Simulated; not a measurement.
# SiC (Moissanite 3C, F-43m): largest Born charge in size, a third of the trace against strain, fitted and tested on a withheld row

System: SiC (Moissanite 3C, F-43m), 1 C and 1 Si in the cell. From the study “SiC (Moissanite 3C, F-43m) under uniaxial strain along [001]”.

Method: DFT PBE, scalar-relativistic, plane waves, PAW; PAW set soft_1. Settings shared by all rows: cutoff 420 eV. Only the zone centre was solved, so an instability at another wavevector cannot show here.

Stress is positive in compression; energies are extrapolated to zero smearing, and E0 is that at rest; the edges not held and the atoms are relaxed in each cell.

The table, with one value held back:

```csv
strain (%),"largest Born charge in size, a third of the trace (e)"
-4,?
-3,2.7188
-2,2.7121
-1,2.7067
0,2.7024
1,2.6991
2,2.6969
3,2.6952
4,2.6943
```

Fit the rows given and predict the largest Born charge in size, a third of the trace at strain = -4 %.

**Law.** No simple law fixes how Z* follows the strain; it is smooth while the state stays the same, so a cubic is fitted. In symbols, Z* = c0 + c1 x + c2 x² + c3 x³, x in %, with largest Born charge in size, a third of the trace in e.

**Fit.** Least squares on 8 rows gives c0 = 2.70241, c1 = -0.0037348, c2 = 5.1255e-4 and c3 = -2.1465e-5.

```csv
strain (%),computed,fit,computed − fit
-3,2.7188,2.71881,-0.00001
-2,2.7121,2.71210,0.00000
-1,2.7067,2.70668,0.00002
0,2.7024,2.70241,-0.00001
1,2.6991,2.69917,-0.00007
2,2.6969,2.69682,0.00008
3,2.6952,2.69524,-0.00004
4,2.6943,2.69430,0.00000
```

At zero strain Z* changes by -0.138 % for each percent of strain.

**Prediction.** At strain = -4 % the law predicts 2.72692 e. The computed value is 2.7269 e, within one unit of its last digit of the prediction. The row lies beyond the fitted rows, so this is an extrapolation. The miss is of the size of the rounding of the printed values.

Wall times in the study that this comes from, which may hold more runs than are used here (PBE, SiC, 2 atoms, cutoff 420 eV), all on 4 threads of Arm Neoverse V2, shared host:

| run | k-mesh | runs | wall time |
| --- | --- | --- | --- |
| cell relaxation | 10×10×10 | 1 | 1.9 s |
| cell relaxation | 12×12×12 | 9 | 0.94 to 4.7 s each |
| DFPT phonons | 12×12×12 | 9 | 8.6 to 27 s each |

[Logs are printed without paths, hosts, clocks, repeated set-up lines and the standing remarks that a program may print on its own settings, such as how far it seeks lower states.]

[Hosts, paths, dates, database ids (printed as entryN), source tags and the programs' standing remarks are cut or masked in the printed files.]
